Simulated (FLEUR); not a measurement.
# Collinear magnetic orders of DyClO with FLEUR

Wanted: the moments of DyClO and the energy of each order that was tried.

Method: PBE with U = 6 eV on Dy f; all-electron FLAPW, Dirac cores, scalar-relativistic bands, in FLEUR MaX-R8.1.

**Measured values to reproduce.**

“DyOCl: a rare-earth based two-dimensional van der Waals material with strong magnetic anisotropy” (2021, arxiv:2112.12556) reports for DyOCl, tetragonal PbFCl-type, by powder neutron diffraction, Rietveld (polycrystalline, absorption corrected, 3.5 K): moment (ordered moment per Dy) 10.1 μB [refined after a correction for strong neutron absorption by Dy; total moment, including …].

Report form: the programs' logs are mostly left out.

### Step 1. Set-up

It takes space group P4/nmm (No. 129, tetragonal). Conventional cell: a = 3.910 Å, b = 3.910 Å, c = 6.724 Å, α = 90.00°, β = 90.00°, γ = 90.00°. Nearest to Dy lie 4 O at 2.25 Å and 6 Cl at 3.09 to 3.62 Å and 4 Dy at 3.56 Å. Nearest to Cl lie 6 Dy at 3.09 to 3.62 Å and 4 O at 3.18 Å. O has 4 Dy at 2.25 Å nearest. Farther neighbours and most contacts between anions are not listed.

Structure file:

```xyz
6
Lattice="3.9102 0.0000 0.0000 0.0000 3.9102 0.0000 0.0000 0.0000 6.7236" Properties=species:S:1:pos:R:3 pbc="T T T"
Dy    0.0000    1.9551    1.1219
Dy    1.9551    0.0000    5.6017
Cl    0.0000    1.9551    4.2209
Cl    1.9551    0.0000    2.5028
O     0.0000    0.0000    0.0000
O     1.9551    1.9551    0.0000
```

The cell comes from a database of computed structures and need not be the stable phase.

### Step 2. Run 1 (ferro ++)

The parallel start comes first: it shows whether parallel moments hold. A Hubbard U acts on the open shell, since semilocal functionals spread its electrons too much.

The file n_mmp_mat seeds the f occupations with whole cubic orbitals by Hund's first rule, so that the U acts from the first pass. inpgen writes inp.xml from crystal.txt; cutoffs, mixing, functional, smearing and local orbitals are then set in the file. The k list default-1 (kpts.xml, not shown) is a Γ-centred 6×6×4 mesh; where the ranks do not divide the number of points, some are split in two of half the weight.

The input, inp.xml:

```
<?xml version="1.0" encoding="UTF-8" standalone="no"?>
<fleurInput fleurInputVersion="0.39">
   <comment>
      DyClO
   </comment>
   <calculationSetup>
      <cutoffs Kmax="4.0" Gmax="12.0" GmaxXC="12.0" numbands="0"/>
      <scfLoop itmax="120" minDistance="0.0001" maxIterBroyd="15" imix="Anderson" alpha="0.05" precondParam="0.0" spinf="2.0" sdNocoIR="T"/>
      <coreElectrons ctail="T" frcor="F" kcrel="0" coretail_lmax="0"/>
      <xcFunctional name="pbe" relativisticCorrections="F"/>
      <magnetism jspins="2"/>
      <soc l_soc="F" theta="0.0" phi="0.0" spav="F"/>
      <expertModes spex="0" secvar="F"/>
      <geometryOptimization l_f="F" forcealpha="1.0" forcemix="BFGS" epsdisp="0.00001" epsforce="0.00001"/>
      <ldaU l_linMix="F" mixParam="0.05" spinf="1.0"/>
   </calculationSetup>
   <cell>
      <bzIntegration valenceElectrons="66.0" mode="hist" fermiSmearingEnergy="0.00367493">
         <kPointListSelection listName="default-1"/>
         <xi:include xmlns:xi="http://www.w3.org/2001/XInclude" href="kpts.xml"> </xi:include>
      </bzIntegration>
      <xi:include xmlns:xi="http://www.w3.org/2001/XInclude" href="sym.xml"> </xi:include>
      <bulkLattice scale="1.0">
         <bravaisMatrix>
            <row-1>    7.3891863054235492     0.0000000000000000     0.0000000000000000</row-1>
            <row-2>    0.0000000000000000     7.3891863054235492     0.0000000000000000</row-2>
            <row-3>    0.0000000000000000     0.0000000000000000    12.7058457193100427</row-3>
         </bravaisMatrix>
      </bulkLattice>
   </cell>
   <atomSpecies>
      <species name="Dysprosium5.001" element="Dy" atomicNumber="66">
         <mtSphere radius="2.65" gridPoints="877" logIncrement="0.015"/>
         <atomicCutoffs lmax="10" lnonsphr="8"/>
         <electronConfig flipSpins="F">
            <coreConfig>(1s1/2) (2s1/2) (2p1/2) (2p3/2) (3s1/2) (3p1/2) (3p3/2) (4s1/2) (3d3/2) (3d5/2) (4p1/2) (4p3/2) (4d3/2) (4d5/2)</coreConfig>
            <valenceConfig>(5s1/2) (5p1/2) (5p3/2) (6s1/2) (4f5/2) (4f7/2)</valenceConfig>
            <stateOccupation state="(4f5/2)" spinUp="3.0" spinDown="1.2857142857143"/>
            <stateOccupation state="(4f7/2)" spinUp="4.0" spinDown="1.7142857142857"/>
         </electronConfig>
         <energyParameters s="6" p="6" d="5" f="4"/>
         <ldaU l="3" U="6.0" J="0.0" l_amf="F"/>
         <lo type="SCLO" l="0" n="5" eDeriv="0"/>
         <lo type="SCLO" l="1" n="5" eDeriv="0"/>
      </species>
      <species name="Chlorine (Cl)" element="Cl" atomicNumber="17">
         <mtSphere radius="2.8" gridPoints="925" logIncrement="0.013"/>
         <atomicCutoffs lmax="10" lnonsphr="8"/>
         <electronConfig flipSpins="F">
            <coreConfig>(1s1/2) (2s1/2) (2p1/2) (2p3/2)</coreConfig>
            <valenceConfig>(3s1/2) (3p1/2) (3p3/2)</valenceConfig>
            <stateOccupation state="(3p1/2)" spinUp="0.833333" spinDown="0.833333"/>
            <stateOccupation state="(3p3/2)" spinUp="1.666667" spinDown="1.666667"/>
         </electronConfig>
         <energyParameters s="3" p="3" d="3" f="4"/>
      </species>
      <species name="Oxygen (O)" element="O" atomicNumber="8">
         <mtSphere radius="1.5" gridPoints="497" logIncrement="0.021"/>
         <atomicCutoffs lmax="6" lnonsphr="4"/>
         <electronConfig flipSpins="F">
            <coreConfig>(1s1/2)</coreConfig>
            <valenceConfig>(2s1/2) (2p1/2) (2p3/2)</valenceConfig>
            <stateOccupation state="(2p1/2)" spinUp="0.666667" spinDown="0.666667"/>
            <stateOccupation state="(2p3/2)" spinUp="1.333333" spinDown="1.333333"/>
         </electronConfig>
         <energyParameters s="2" p="2" d="3" f="4"/>
      </species>
   </atomSpecies>
   <atomGroups>
      <atomGroup species="Dysprosium5.001">
         <relPos label="                   1">-1.000/4.000 1.000/4.000 .1668660000</relPos>
         <relPos label="                   2">1.000/4.000 -1.000/4.000 -.1668660000</relPos>
         <force calculate="T" relaxXYZ="TTT"/>
      </atomGroup>
      <atomGroup species="Chlorine (Cl)">
         <relPos label="                   3">-1.000/4.000 1.000/4.000 -.3722340000</relPos>
         <relPos label="                   4">1.000/4.000 -1.000/4.000 .3722340000</relPos>
         <force calculate="T" relaxXYZ="TTT"/>
      </atomGroup>
      <atomGroup species="Oxygen (O)">
         <relPos label="                   5">-1.000/4.000 -1.000/4.000 .0000000000</relPos>
         <relPos label="                   6">1.000/4.000 1.000/4.000 .0000000000</relPos>
         <force calculate="T" relaxXYZ="TTT"/>
      </atomGroup>
   </atomGroups>
   <output dos="F" band="F" slice="F">
      <bandDOS minEnergy="-.5*Htr" maxEnergy="0.5*Htr" sigma="0.015" storeEVData="T"/>
      <plotting iplot="0" polar="F">
         <plot TwoD="T" vec1="  1.0  0.0  0.0" vec2="  0.0  1.0  0.0" vec3="  0.0  0.0  1.0" zero="  0.0  0.0  0.0" file="plot"/>
      </plotting>
      <moessbauerParams electricFieldGradient="F" isomerShift="F" coreHyperfine="F" valenceHyperfine="F"/>
   </output>
</fleurInput>
```

The input, crystal.txt:

```
DyClO
&input film=F cartesian=F /
3.91018900000  0.00000000000  0.00000000000
0.00000000000  3.91018900000  0.00000000000
0.00000000000  0.00000000000  6.72364400000
1.8897261246
1.0 1.0 1.0

6
66 0.00000000000  0.50000000000  0.16686600000 : 5.001
66 0.50000000000  0.00000000000  0.83313400000 : 5.001
17 0.00000000000  0.50000000000  0.62776600000
17 0.50000000000  0.00000000000  0.37223400000
8 0.00000000000  0.00000000000  0.00000000000
8 0.50000000000  0.50000000000  0.00000000000

&kpt div1=6 div2=6 div3=4 gamma=T /
```

Command:

```console
OMP_NUM_THREADS=1 inpgen -f crystal.txt > inpgen.log  # inp.xml is then edited as shown
OMP_NUM_THREADS=1 mpirun -n 4 fleur_MPI > fleur.log
```

It took 97 s on 4 MPI ranks of Arm Neoverse V2, shared host; peak memory 0.39 GiB.

Spin moment in the muffin-tin sphere by atom:

```
atom  spin moment in the muffin-tin sphere (μB)
 Dy1                                       5.00
 Dy2                                       5.00
 Cl3                                      -0.01
 Cl4                                      -0.01
  O5                                      -0.01
  O6                                      -0.01
```

Read from the output:

| Quantity | Value |
| --- | --- |
| free energy | -691461.2642 eV |
| program's band gap on this mesh (in a metal only a level spacing) | 3.867 eV |
| magnetization | 10 μB |
| final state | ferromagnetic |

After 21 cycles the largest moment stands at 5.00 μB.

### Step 3. Start 2: antiferro +-

Reversing part of the moments tests the sign of the couplings between them.

inp.xml: that of step 2 with these lines changed.

```diff
@@ -45,2 +45,16 @@
       </species>
+      <species name="Dysprosium-5.001" element="Dy" atomicNumber="66">
+         <mtSphere radius="2.65" gridPoints="877" logIncrement="0.015"/>
+         <atomicCutoffs lmax="10" lnonsphr="8"/>
+         <electronConfig flipSpins="F">
+            <coreConfig>(1s1/2) (2s1/2) (2p1/2) (2p3/2) (3s1/2) (3p1/2) (3p3/2) (4s1/2) (3d3/2) (3d5/2) (4p1/2) (4p3/2) (4d3/2) (4d5/2)</coreConfig>
+            <valenceConfig>(5s1/2) (5p1/2) (5p3/2) (6s1/2) (4f5/2) (4f7/2)</valenceConfig>
+            <stateOccupation state="(4f5/2)" spinUp="1.2857142857143" spinDown="3.0"/>
+            <stateOccupation state="(4f7/2)" spinUp="1.7142857142857" spinDown="4.0"/>
+         </electronConfig>
+         <energyParameters s="6" p="6" d="5" f="4"/>
+         <ldaU l="3" U="6.0" J="0.0" l_amf="F"/>
+         <lo type="SCLO" l="0" n="5" eDeriv="0"/>
+         <lo type="SCLO" l="1" n="5" eDeriv="0"/>
+      </species>
       <species name="Chlorine (Cl)" element="Cl" atomicNumber="17">
@@ -70,4 +84,7 @@
       <atomGroup species="Dysprosium5.001">
-         <relPos label="                   1">-1.000/4.000 1.000/4.000 .1668660000</relPos>
-         <relPos label="                   2">1.000/4.000 -1.000/4.000 -.1668660000</relPos>
+         <relPos label="                   1">.0000000000 1.000/2.000 .1668660000</relPos>
+         <force calculate="T" relaxXYZ="TTT"/>
+      </atomGroup>
+      <atomGroup species="Dysprosium-5.001">
+         <relPos label="                   2">1.000/2.000 .0000000000 -.1668660000</relPos>
          <force calculate="T" relaxXYZ="TTT"/>
@@ -75,4 +92,7 @@
       <atomGroup species="Chlorine (Cl)">
-         <relPos label="                   3">-1.000/4.000 1.000/4.000 -.3722340000</relPos>
-         <relPos label="                   4">1.000/4.000 -1.000/4.000 .3722340000</relPos>
+         <relPos label="                   3">.0000000000 1.000/2.000 -.3722340000</relPos>
+         <force calculate="T" relaxXYZ="TTT"/>
+      </atomGroup>
+      <atomGroup species="Chlorine (Cl)">
+         <relPos label="                   4">1.000/2.000 .0000000000 .3722340000</relPos>
          <force calculate="T" relaxXYZ="TTT"/>
@@ -80,4 +100,4 @@
       <atomGroup species="Oxygen (O)">
-         <relPos label="                   5">-1.000/4.000 -1.000/4.000 .0000000000</relPos>
-         <relPos label="                   6">1.000/4.000 1.000/4.000 .0000000000</relPos>
+         <relPos label="                   5">.0000000000 .0000000000 .0000000000</relPos>
+         <relPos label="                   6">1.000/2.000 1.000/2.000 .0000000000</relPos>
          <force calculate="T" relaxXYZ="TTT"/>
```

crystal.txt: that of step 2 with these lines changed.

```diff
@@ -10,3 +10,3 @@
 66 0.00000000000  0.50000000000  0.16686600000 : 5.001
-66 0.50000000000  0.00000000000  0.83313400000 : 5.001
+66 0.50000000000  0.00000000000  0.83313400000 : -5.001
 17 0.00000000000  0.50000000000  0.62776600000
```

Run time: 3.8 min. Hardware: 4 MPI ranks; peak memory 0.52 GiB.

Spin moment in the muffin-tin sphere by atom:

```
atom  spin moment in the muffin-tin sphere (μB)
 Dy1                                       5.00
 Dy2                                      -5.00
 Cl3                                       0.00
 Cl4                                       0.00
  O5                                       0.00
  O6                                       0.00
```

Numbers from this step:

```yaml
free_energy: -691461.2650 eV
program_s_band_gap_on_this_mesh_in_a_metal_only_a_level_spacing: 3.873 eV
magnetization: 0 μB
final_state: antiferromagnetic
```

It lies 0.420 meV a seeded atom under the first start, and its largest moment is 5.00 μB against 5.00 μB.

### Step 4. Energies of the orders

Free energies are divided by the number of seeded atoms.

Orders:

```
       start        final state  typed order kept  energy over the lowest (meV a seeded atom)  largest sphere moment (μB)  net moment (μB a primitive cell)  mesh matched  CPU time (s)
    ferro ++      ferromagnetic               yes                                      0.4201                       4.997                                10           yes         386.1
antiferro +-  antiferromagnetic               yes                                           0                       4.999                                 0           yes         911.7
```

### Step 5. Spin–orbit coupling, moments along [001]

Spin–orbit coupling ties the spins to the lattice and lets orbital moments form.

A new self-consistent run of the start antiferro +-, with the moments along z. Here n_mmp_mat seeds f states of whole m by Hund's three rules.

inp.xml: that of step 2 with these lines changed.

```diff
@@ -6,3 +6,3 @@
    <calculationSetup>
-      <cutoffs Kmax="4.0" Gmax="12.0" GmaxXC="12.0" numbands="0"/>
+      <cutoffs Kmax="4.0" Gmax="12.0" GmaxXC="12.0" numbands="186"/>
       <scfLoop itmax="120" minDistance="0.0001" maxIterBroyd="15" imix="Anderson" alpha="0.05" precondParam="0.0" spinf="2.0" sdNocoIR="T"/>
@@ -11,3 +11,3 @@
       <magnetism jspins="2"/>
-      <soc l_soc="F" theta="0.0" phi="0.0" spav="F"/>
+      <soc l_soc="T" theta="0.0" phi="0.0" spav="F"/>
       <expertModes spex="0" secvar="F"/>
@@ -45,2 +45,16 @@
       </species>
+      <species name="Dysprosium-5.001" element="Dy" atomicNumber="66">
+         <mtSphere radius="2.65" gridPoints="877" logIncrement="0.015"/>
+         <atomicCutoffs lmax="10" lnonsphr="8"/>
+         <electronConfig flipSpins="F">
+            <coreConfig>(1s1/2) (2s1/2) (2p1/2) (2p3/2) (3s1/2) (3p1/2) (3p3/2) (4s1/2) (3d3/2) (3d5/2) (4p1/2) (4p3/2) (4d3/2) (4d5/2)</coreConfig>
+            <valenceConfig>(5s1/2) (5p1/2) (5p3/2) (6s1/2) (4f5/2) (4f7/2)</valenceConfig>
+            <stateOccupation state="(4f5/2)" spinUp="1.2857142857143" spinDown="3.0"/>
+            <stateOccupation state="(4f7/2)" spinUp="1.7142857142857" spinDown="4.0"/>
+         </electronConfig>
+         <energyParameters s="6" p="6" d="5" f="4"/>
+         <ldaU l="3" U="6.0" J="0.0" l_amf="F"/>
+         <lo type="SCLO" l="0" n="5" eDeriv="0"/>
+         <lo type="SCLO" l="1" n="5" eDeriv="0"/>
+      </species>
       <species name="Chlorine (Cl)" element="Cl" atomicNumber="17">
@@ -70,4 +84,7 @@
       <atomGroup species="Dysprosium5.001">
-         <relPos label="                   1">-1.000/4.000 1.000/4.000 .1668660000</relPos>
-         <relPos label="                   2">1.000/4.000 -1.000/4.000 -.1668660000</relPos>
+         <relPos label="                   1">.0000000000 1.000/2.000 .1668660000</relPos>
+         <force calculate="T" relaxXYZ="TTT"/>
+      </atomGroup>
+      <atomGroup species="Dysprosium-5.001">
+         <relPos label="                   2">1.000/2.000 .0000000000 -.1668660000</relPos>
          <force calculate="T" relaxXYZ="TTT"/>
@@ -75,4 +92,7 @@
       <atomGroup species="Chlorine (Cl)">
-         <relPos label="                   3">-1.000/4.000 1.000/4.000 -.3722340000</relPos>
-         <relPos label="                   4">1.000/4.000 -1.000/4.000 .3722340000</relPos>
+         <relPos label="                   3">.0000000000 1.000/2.000 -.3722340000</relPos>
+         <force calculate="T" relaxXYZ="TTT"/>
+      </atomGroup>
+      <atomGroup species="Chlorine (Cl)">
+         <relPos label="                   4">1.000/2.000 .0000000000 .3722340000</relPos>
          <force calculate="T" relaxXYZ="TTT"/>
@@ -80,4 +100,4 @@
       <atomGroup species="Oxygen (O)">
-         <relPos label="                   5">-1.000/4.000 -1.000/4.000 .0000000000</relPos>
-         <relPos label="                   6">1.000/4.000 1.000/4.000 .0000000000</relPos>
+         <relPos label="                   5">.0000000000 .0000000000 .0000000000</relPos>
+         <relPos label="                   6">1.000/2.000 1.000/2.000 .0000000000</relPos>
          <force calculate="T" relaxXYZ="TTT"/>
```

crystal.txt: that of step 2 with these lines changed.

```diff
@@ -10,3 +10,3 @@
 66 0.00000000000  0.50000000000  0.16686600000 : 5.001
-66 0.50000000000  0.00000000000  0.83313400000 : 5.001
+66 0.50000000000  0.00000000000  0.83313400000 : -5.001
 17 0.00000000000  0.50000000000  0.62776600000
@@ -16,2 +16,3 @@
 
+&soc 0.0000000 0.0000000 /
 &kpt div1=6 div2=6 div3=4 gamma=T /
```

Run time: 25 min. Hardware: 4 MPI ranks; peak memory 0.95 GiB; 1.7 h of CPU time.

Spin moment in the muffin-tin sphere by atom:

```
atom  spin moment in the muffin-tin sphere (μB)
 Dy1                                       4.98
 Dy2                                      -4.98
 Cl3                                       0.00
 Cl4                                       0.00
  O5                                       0.00
  O6                                       0.00
```

Numbers from this step:

* free energy: -691462.0481 eV
* program's band gap on this mesh (in a metal only a level spacing): 3.061 eV
* magnetization: 0 μB
* final state: antiferromagnetic
* orbital moment along the spin: 4.906 μB

Orbital moment in the sphere, along the spin axis by atom:

```
atom  orbital moment in the sphere, along the spin axis (μB)
 Dy1                                                    4.91
 Dy2                                                   -4.91
 Cl3                                                    0.00
 Cl4                                                    0.00
  O5                                                    0.00
  O6                                                    0.00
```

### Step 6. What came out

```
lowest state found                                                          : antiferromagnetic (typed antiferro +-)
largest site spin moment                                                    : 5.00 μB
next finished state                                                         : ferromagnetic, 0.420 meV a seeded atom higher
orbital moment on the atom of largest spin, along its spin (spin–orbit run) : 4.91 μB
spin plus orbital moment                                                    : Dy 9.89 μB
```

The lowest state found is antiferromagnetic, reached from the start antiferro +-, with moments up to 5.00 μB. The two lowest states lie so close that the mesh, the functional or spin–orbit coupling could swap them. The orbital moment is parallel to the spin, as Hund's third rule has it for a shell over half filled. The f shell was seeded by Hund's rules, so the run need not end in the lowest state; crystal-field states that mix several m can carry less. Only 2 starts were tried; other patterns of signs, canted and longer-period orders were not. Open f shells have many stationary orbital fillings, so the state need not be the lowest, and spin-only moments miss the orbital part.

Computed beside measured:

```
        quantity  measured  PBE with U = 6 eV on Dy f, spin plus orbital
moment (Dy) (μB)      10.1                                 9.89 (-2.1 %)
```

Measured values from arxiv:2112.12556 (2021).

**Verdict.** The moment is off by -2.1 %. No cell relaxation is part of this session.

[Logs and program files are shortened in this print: banners, set-up blocks, solver, clock and traceback lines can be left out without a mark of their own.]

[Logs are printed without paths, hosts, clocks, repeated set-up lines and the standing remarks that a program may print on its own settings, such as how far it seeks lower states.]

[Hosts, paths, dates, database ids (printed as entryN), source tags and the programs' standing remarks are cut or masked in the printed files.]

[Where a cell is said to come from a database of computed structures, the database is the Materials Project.]
